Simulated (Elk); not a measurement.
# KMnF3: spin-resolved bands and density of states

How do the spin channels of KMnF3 fill?

Calculated with Elk 11.2.3 (patched build); PBE with U = 4.00 eV on Mn d; all-electron APW+lo, Dirac cores, scalar-relativistic bands.

## (1) The starting structure

It takes space group Pm-3m (No. 221, cubic). The conventional cell has a = 4.189 Å, b = 4.189 Å, c = 4.189 Å, α = 90.00°, β = 90.00°, γ = 90.00°. Nearest to K lie 12 F at 2.96 Å. Nearest to Mn lie 6 F at 2.09 Å. Nearest to F lie 2 Mn at 2.09 Å and 4 K at 2.96 Å. Farther neighbours and most contacts between anions are not listed.

## (2) The magnetic state

Bands and densities of states are read from a converged potential, so the magnetic state comes first.

This is the lowest of the starts that converged (ferro +).

The last three numbers of an atom's line are a seed field in its sphere. It points against the wanted moment and shrinks by the factor reducebf each loop.

File elk.in:

```
tasks
  0

xctype
  20

rgkmax
  7.0

nempty
  12

swidth
  0.001837

reducebf
  0.6

epsengy
  1e-05

maxscl
  100

lmaxi
  3

lmaxo
  10

lmaxapw
  10

spinpol
  .true.

sppath
  './'

avec
  7.91662965389 0.00000000000 0.00000000000
  0.00000000000 7.91662965389 0.00000000000
  0.00000000000 0.00000000000 7.91662965389

atoms
  3
  'K.in'
  1
  0.5000000000 0.5000000000 0.5000000000   0.000000 0.000000 0.000000
  'Mn.in'
  1
  0.0000000000 0.0000000000 0.0000000000   0.000000 0.000000 -0.450000
  'F.in'
  3
  0.5000000000 0.0000000000 0.0000000000   0.000000 0.000000 0.000000
  0.0000000000 0.5000000000 0.0000000000   0.000000 0.000000 0.000000
  0.0000000000 0.0000000000 0.5000000000   0.000000 0.000000 0.000000

ngridk
  6 6 6

dft+u
  1 1
  2 2 0.146997 0.000000
```

Command:

```console
OMP_NUM_THREADS=4 elk
```

Numbers of over 12 decimals in the logs are rounded to 6 here.

Output:

```text
┌─────────────────────────┐
│ Elk code version 11.2.3 │
└─────────────────────────┘

All units are atomic (Hartree, Bohr, etc.)

┌─────────────────────────────────────────────────┐
│ Ground-state run starting from atomic densities │
└─────────────────────────────────────────────────┘

Lattice vectors :
   7.916629654       0.000000000       0.000000000
   0.000000000       7.916629654       0.000000000
   0.000000000       0.000000000       7.916629654

Species : 1 (K)
 parameters loaded from : K.in
 name : potassium
 nuclear charge    :   -19.00000000
 electronic charge :    19.00000000
 atomic mass :    71271.84090
 muffin-tin radius :    2.400000000
 number of radial points in muffin-tin :    993
 inner part over the whole radius :   0.9891652203E-02
 number on inner part of muffin-tin    :    697
 approximate nuclear radius :   0.6514746337E-04
 number of mesh points to nuclear radius :    319
 atomic positions (lattice), magnetic fields (Cartesian) :
  1 :   0.00000000  0.00000000  0.00000000    0.00000000  0.00000000  0.00000000

Species : 2 (Mn)
 parameters loaded from : Mn.in
 name : manganese
 nuclear charge    :   -25.00000000
 electronic charge :    25.00000000
 atomic mass :    100145.9370
 muffin-tin radius :    2.131808087
 number of radial points in muffin-tin :    993
 inner part over the whole radius :   0.9991345988E-02
 number on inner part of muffin-tin    :    698
 approximate nuclear radius :   0.7074591925E-04
 number of mesh points to nuclear radius :    332
 atomic positions (lattice), magnetic fields (Cartesian) :
  1 :   0.50000000  0.50000000  0.50000000    0.00000000  0.00000000 -0.45000000

Species : 3 (F)
 parameters loaded from : F.in
 name : fluorine
 nuclear charge    :   -9.000000000
 electronic charge :    9.000000000
 atomic mass :    34631.97045
 muffin-tin radius :    1.776506740
 number of radial points in muffin-tin :    593
 inner part over the whole radius :   0.9817070410E-02
 number on inner part of muffin-tin    :    408
 approximate nuclear radius :   0.5278478738E-04
 number of mesh points to nuclear radius :    176
 atomic positions (lattice), magnetic fields (Cartesian) :
  1 :   0.00000000  0.50000000  0.50000000    0.00000000  0.00000000  0.00000000
  2 :   0.50000000  0.00000000  0.50000000    0.00000000  0.00000000  0.00000000
  3 :   0.50000000  0.50000000  0.00000000    0.00000000  0.00000000  0.00000000

Total number of atoms per unit cell :    5
Total muffin-tin volume :    168.9425637
 ratio of muffin-tin to unit cell volume :   0.3405007666

Spin treatment :
 spin-polarised
 global magnetic field (Cartesian) :    0.000000000       0.000000000       0.000000000
 collinear magnetisation in z-direction

Number of Bravais lattice symmetries :   48
Number of crystal symmetries         :   48
Crystal has inversion symmetry
Real symmetric eigensolver will be used

k-point grid :      6     6     6
k-point offset :    0.000000000       0.000000000       0.000000000
k-point set is reduced with full crystal symmetry group
Total number of k-points :       20

Muffin-tin radius times maximum |G+k| :    7.000000000
 using average radius
Maximum |G+k| for APW functions       :    3.549217602
Maximum (1/2)|G+k|²                   :    6.298472792
Maximum |G| for potential and density :    12.00000000
Constant for pseudocharge density :    7
 order of it for each species :   14  14  14
 order of it for pair densities of each species (exact exchange by exxq0 0: 18) :   14  11   7
Radial integration step length :    1

G-vector grid sizes :     32    32    32
Number of G-vectors :    14411

Maximum angular momentum used for
 APW functions            :   10
 outer part of muffin-tin :   10
 inner part of muffin-tin :    3

Number of empty states         :     60
Total number of valence states :    166
Total number of core states    :     26

Third-order local-orbitals added for an l without core states : T
Total number of local-orbitals :     64

Exchange-correlation functional :     20     0     0
 Perdew-Burke-Ernzerhof, Phys. Rev. Lett. 77, 3865 (1996)
 gradient requirement :    1
 generalised gradient approximation (GGA)

DFT+U calculation
 fully localised limit (FLL)
 see Phys. Rev. B 52, R5467 (1995)
 species : 2 (Mn), l = 2, U =   0.14699700, J =   0.00000000

Smearing type :    3
 Fermi-Dirac
Smearing width :   0.1837000000E-02
Effective electronic temperature (K) :    580.0787206

Mixing type :    3
 Broyden mixing, J. Phys. A: Math. Gen. 17, L317 (1984)

Kohn-Sham potential initialised from atomic data

┌──────────────────────────────┐
│ Self-consistent loop started │
└──────────────────────────────┘

┌─────────────────┐
│ Loop number : 1 │
└─────────────────┘

Energies :
 Fermi                       :     0.28875324034217E-01
 sum of occupied eigenvalues :     -1183.6051783509
 electron kinetic            :      2083.2577114880
 core electron kinetic       :      1849.1090833983
 Coulomb                     :     -4026.7365708663
 Coulomb potential           :     -3101.9781945444
 nuclear-nuclear             :     -332.15896609180
 electron-nuclear            :     -4296.8816813768
 Hartree                     :      602.30407660235
 Madelung                    :     -2475.7474735941
 xc potential                :     -164.66301663827
 xc effective B-field        :    -0.396263
 external B-field            :      0.000000
 exchange                    :     -114.94045243189
 correlation                 :     -2.789938
 DFT+U                       :     0.307588
 electron entropic           :    -0.30014696431840E-03
 total energy                :     -2060.9019615383
 (external B-field energy excluded from total)

Density of states at Fermi energy :    24.33174742
 (states/Hartree/unit cell)

Estimated indirect band gap :   0.3206866399E-02
 from k-point 20 to k-point 1
Estimated direct band gap   :   0.1845067373E-01
 at k-point 10

Charges :
 core                        :    26.00000000
 valence                     :    45.00000000
 interstitial                :    4.035847605
 muffin-tins (core leakage)
  species : 1 (K)
   atom 1                    :    17.51674638     ( -0.1025034067E-06)
  species : 2 (Mn)
   atom 1                    :    22.98489353     ( -0.2178032439E-06)
  species : 3 (F)
   atom 1                    :    8.820837493     ( -0.2854906000E-06)
   atom 2                    :    8.820837493     ( -0.2854906000E-06)
   atom 3                    :    8.820837493     ( -0.2854906000E-06)
 total in muffin-tins        :    66.96415240
 total calculated charge     :    71.00000803
 total charge                :    71.00000000
 error                       :   0.8031642295E-05

Moments :
 interstitial                :   0.3084226985
 muffin-tins
  species : 1 (K)
   atom 1                    :   0.1829829104E-02
  species : 2 (Mn)
   atom 1                    :    4.396395935
  species : 3 (F)
   atom 1                    :   0.7881704690E-01
   atom 2                    :   0.7881704690E-01
   atom 3                    :   0.7881704690E-01
 total in muffin-tins        :    4.634676905
 total moment                :    4.943099603

[... earlier loops left out ...]

┌──────────────────┐
│ Loop number : 20 │
└──────────────────┘

Energies :
 Fermi                       :     0.143802
 sum of occupied eigenvalues :     -1173.9059659003
 electron kinetic            :      2079.0034266447
 core electron kinetic       :      1848.8560823901
 Coulomb                     :     -4022.7381623368
 Coulomb potential           :     -3101.2428684607
 nuclear-nuclear             :     -332.15896609180
 electron-nuclear            :     -4289.5185653448
 Hartree                     :      598.93936909987
 Madelung                    :     -2472.1167281064
 xc potential                :     -151.24495511398
 xc effective B-field        :    -0.421569
 external B-field            :      0.000000
 exchange                    :     -114.42752310657
 correlation                 :     -2.787005
 DFT+U                       :     0.318714
 electron entropic           :    -0.39750099729136E-11
 total energy                :     -2060.6305490174
 (external B-field energy excluded from total)

Density of states at Fermi energy :   0.5461691501E-07
 (states/Hartree/unit cell)

Estimated indirect band gap :   0.8847256708E-01
 from k-point 20 to k-point 1
Estimated direct band gap   :   0.1789459020
 at k-point 10

Charges :
 core                        :    26.00000000
 valence                     :    45.00000000
 interstitial                :    4.389468500
 muffin-tins (core leakage)
  species : 1 (K)
   atom 1                    :    17.59096695     ( -0.1017791220E-06)
  species : 2 (Mn)
   atom 1                    :    23.05078134     ( -0.2178005847E-06)
  species : 3 (F)
   atom 1                    :    8.656261070     ( -0.2854668737E-06)
   atom 2                    :    8.656261070     ( -0.2854668737E-06)
   atom 3                    :    8.656261070     ( -0.2854668737E-06)
 total in muffin-tins        :    66.61053150
 total calculated charge     :    71.00000733
 total charge                :    71.00000000
 error                       :   0.7326887328E-05

Moments :
 interstitial                :   0.2856785691
 muffin-tins
  species : 1 (K)
   atom 1                    :   0.2270252469E-03
  species : 2 (Mn)
   atom 1                    :    4.548809035
  species : 3 (F)
   atom 1                    :   0.5509498961E-01
   atom 2                    :   0.5509498961E-01
   atom 3                    :   0.5509498961E-01
 total in muffin-tins        :    4.714321029
 total moment                :    4.999999598

┌──────────────────────────────┐
│ Self-consistent loop stopped │
└──────────────────────────────┘

Wrote STATE.OUT
```

It took 17 min on 4 threads of Intel Xeon at 2.50GHz (Skylake/Cascade Lake), shared host; peak memory 0.61 GiB; 61 min of CPU time.

Spin moment in the muffin-tin sphere by atom:

| atom | spin moment in the muffin-tin sphere (μB) |
| --- | --- |
| K1 | 0.00 |
| Mn2 | 4.55 |
| F3 | 0.06 |
| F4 | 0.06 |
| F5 | 0.06 |

Numbers from this step:

- density of states at the Fermi level: 2.01e-9 states/eV/cell
- moment between the spheres: 0.2857 μB
- magnetization: 5 μB
- final state: ferromagnetic

## (3) Levels along a path and on the mesh

The potential is kept. Point names follow a standard table for this cell's lattice and can differ from other conventions. The density of states is interpolated from the levels on the mesh (so its value at the Fermi level can differ from the smeared one of the ground-state run), and the bands are solved anew along a path of special points.

Edit elk.in of step 2 so:

```diff
@@ -1,3 +1,7 @@
 tasks
-  0
+  10
+  20
+  15
+  33
+  73
 
@@ -51,3 +55,3 @@
   1
-  0.0000000000 0.0000000000 0.0000000000   0.000000 0.000000 -0.450000
+  0.0000000000 0.0000000000 0.0000000000   0.000000 0.000000 -0.000450
   'F.in'
@@ -64 +68,22 @@
   2 2 0.146997 0.000000
+
+wplot
+  300 60 1
+  -0.35000 0.25000
+
+plot1d
+  7 84
+  0.00000000 0.00000000 0.00000000
+  0.00000000 0.50000000 0.00000000
+  0.50000000 0.50000000 0.00000000
+  0.00000000 0.00000000 0.00000000
+  0.50000000 0.50000000 0.50000000
+  0.00000000 0.50000000 0.00000000
+  0.50000000 0.50000000 0.50000000
+
+plot3d
+  0 0 0
+  1 0 0
+  0 1 0
+  0 0 1
+  21 21 21
```

Command:

```console
OMP_NUM_THREADS=4 elk
```

Output:

```text
┌─────────────────────────────────┐
│ Elk code version 11.2.3 started │
└─────────────────────────────────┘

Info(readinput): the functional depends on the density's gradient
 muffin-tin radial points multiplied by    2.00000
 (not where nrmtscf is given)

┌───────────────────┐
│ Current task : 10 │
└───────────────────┘
Info(checkmt): changed muffin-tin radius of species 2 (Mn) from   2.4000 to   2.1318
Info(checkmt): changed muffin-tin radius of species 3 (F) from   2.0000 to   1.7765

Info(findsymcrys): atomic basis shift (lattice) :
  0.5000000000      0.5000000000      0.5000000000
See GEOMETRY.OUT for new atomic positions

Info(writedos):
 Total density of states written to TDOS.OUT

 Partial density of states written to PDOS_Sss_Aaaaa.OUT
 for all species and atoms

 Spin-quantisation axis :    0.000000000       0.000000000       1.000000000

 Eigenvalues of a random matrix symmetrised with the site
 symmetries in the Yₗₘ basis written to ELMIREP.OUT for all
 species and atoms. Degenerate eigenvalues correspond to
 irreducible representations of each site symmetry group

 Interstitial density of states written to IDOS.OUT

 Fermi energy is at zero in plots

 DOS units are states/Hartree/unit cell

┌───────────────────┐
│ Current task : 20 │
└───────────────────┘

Info(bandstr):
 Band structure plot written to BAND.OUT

 Fermi energy is at zero in plot

 Vertex location lines written to BANDLINES.OUT

┌───────────────────┐
│ Current task : 15 │
└───────────────────┘

Info(writelsj):
 muffin-tin L, S and J expectation values written to LSJ.OUT

┌───────────────────┐
│ Current task : 33 │
└───────────────────┘

Info(rhoplot): 3D density plot written to RHO3D.OUT

┌───────────────────┐
│ Current task : 73 │
└───────────────────┘

Info(vecplot):
 3D magnetisation density written to MAG3D.OUT

┌──────────────────┐
│ Elk code stopped │
└──────────────────┘
```

Wall time 5 min (4 threads); peak memory 1.1 GiB; 18 min of CPU time.

Electronic bands along the path, in eV, zero at the Fermi level; # counts the bands kept:

| point | up #11 | up #13 | up #14 | up #15 | down #10 | down #11 | down #12 | down #13 |
| --- | --- | --- | --- | --- | --- | --- | --- | --- |
| Γ | -4.05 | -3.59 | -3.59 | 1.39 | 1.94 | 3.29 | 3.29 | 3.29 |
| 0.55 of the way | -3.59 | -3.55 | -2.67 | 2.54 | 2.95 | 3.36 | 3.61 | 3.61 |
| X | -3.59 | -3.27 | -2.25 | 4.35 | 3.42 | 3.87 | 3.87 | 4.04 |
| 0.45 of the way | -3.27 | -3.18 | -1.73 | 4.68 | 3.60 | 3.86 | 4.02 | 4.18 |
| M | -3.27 | -3.02 | -1.02 | 5.48 | 3.85 | 3.85 | 4.20 | 4.21 |
| halfway | -3.58 | -3.21 | -2.18 | 3.13 | 3.53 | 3.58 | 3.63 | 3.80 |
| Γ | -4.05 | -3.59 | -3.59 | 1.39 | 1.94 | 3.29 | 3.29 | 3.29 |
| halfway | -3.38 | -2.19 | -2.19 | 3.69 | 3.80 | 3.80 | 3.80 | 4.20 |
| R | -2.99 | -1.02 | -1.02 | 5.38 | 4.28 | 4.28 | 4.28 | 5.73 |
| halfway | -3.17 | -2.21 | -1.50 | 4.96 | 3.80 | 4.00 | 4.08 | 4.85 |
| X | -3.59 | -3.27 | -2.25 | 4.35 | 3.42 | 3.87 | 3.87 | 4.04 |
| 0.47 of the way | -3.18 | -2.33 | -1.56 | 4.91 | 3.76 | 3.98 | 4.06 | 4.79 |
| R | -2.99 | -1.02 | -1.02 | 5.38 | 4.28 | 4.28 | 4.28 | 5.73 |

The density of states has structure finer than the step of the table below, so its rows give means over 1 eV, whole bins alone (the curve runs from -9.52 to 6.75 eV). Peaks (eV: height): up -7.6: 2.43, -6.9: 3.99, -5.3: 6.69, -3.3: 6.88; down -6.4: 8.47, -5.5: 4.46, -5.1: 8.22, 3.9: 6.26; K1 p up -6.3: 0.0253, -5.3: 0.0323, 6.0: 0.0317, 6.6: 0.0364; K1 p down -6.3: 0.028, -5.8: 0.0298, -5.1: 0.0265, 6.3: 0.049; Mn2 d up -7.6: 0.625, -3.3: 5.20.

The density of states by energy, zero at the Fermi level; means over each step; 7 of 8 lines; values in states/eV/cell:

| energy (eV) | up | down | K1 p up | K1 p down | Mn2 d up | Mn2 d down | F3 p up |
| --- | --- | --- | --- | --- | --- | --- | --- |
| -9 | 0 | 0 | 0 | 0 | 0 | 0 | 0 |
| -8 | 1.29 | 0.152 | 8.3e-4 | 0 | 0.224 | 6.9e-4 | 0.262 |
| -7 | 2.49 | 1.19 | 0.0119 | 0.00272 | 0.312 | 0.0164 | 0.541 |
| -6 | 2.24 | 3.96 | 0.0161 | 0.0248 | 0.305 | 0.102 | 0.491 |
| -5 | 2.99 | 3.70 | 0.00884 | 0.0105 | 0.0636 | 0.0137 | 0.819 |
| -4 | 0.866 | 0 | 1.9e-4 | 0 | 0.690 | 0 | 0.0348 |
| -3 | 3.01 | 0 | 0.00136 | 0 | 2.29 | 0 | 0.170 |
| -2 | 0.802 | 0 | 1.9e-4 | 0 | 0.549 | 0 | 0.0655 |
| -1 | 0.324 | 0 | 2.2e-5 | 0 | 0.209 | 0 | 0.0349 |
| 0 | 0 | 0 | 0 | 0 | 0 | 0 | 0 |
| 1 | 1.8e-4 | 0 | 0 | 0 | 0 | 0 | 0 |
| 2 | 0.0652 | 0.0156 | 5.1e-4 | 8.3e-5 | 8.1e-5 | 6.7e-5 | 0.00117 |
| 3 | 0.176 | 0.419 | 0.00274 | 0.00175 | 7.8e-4 | 0.224 | 0.00569 |
| 4 | 0.355 | 3.66 | 0.00882 | 0.0109 | 0.00309 | 2.66 | 0.0149 |
| 5 | 0.542 | 1.51 | 0.00938 | 0.00978 | 0.00363 | 0.871 | 0.0233 |
| 6 | 1.28 | 1.45 | 0.0190 | 0.0229 | 0.00433 | 0.319 | 0.0368 |

## (4) Results

* state: ferromagnetic
* largest moment: 4.55 μB

What this shows: Right at the Fermi level (the table gives means over its steps) the density of states is 0 states/eV a cell for spin up and 0 for spin down: a gap in both channels. Within the window shown, the centres of the Mn2 d states of the two spins lie 7.7 eV apart, a rough measure of the splitting of the spins, to which the U adds. The state is the lowest of the starts that converged; no opposed start was among them. These are Kohn–Sham levels without spin–orbit coupling.

[Logs and program files are shortened in this print: banners, set-up blocks, solver, clock and traceback lines can be left out without a mark of their own.]

[Logs are printed without paths, hosts, clocks, repeated set-up lines and the standing remarks that a program may print on its own settings, such as how far it seeks lower states.]

[Hosts, paths, dates, database ids (printed as entryN), source tags and the programs' standing remarks are cut or masked in the printed files.]

[Where a cell is said to come from a database of computed structures, the database is the Materials Project.]
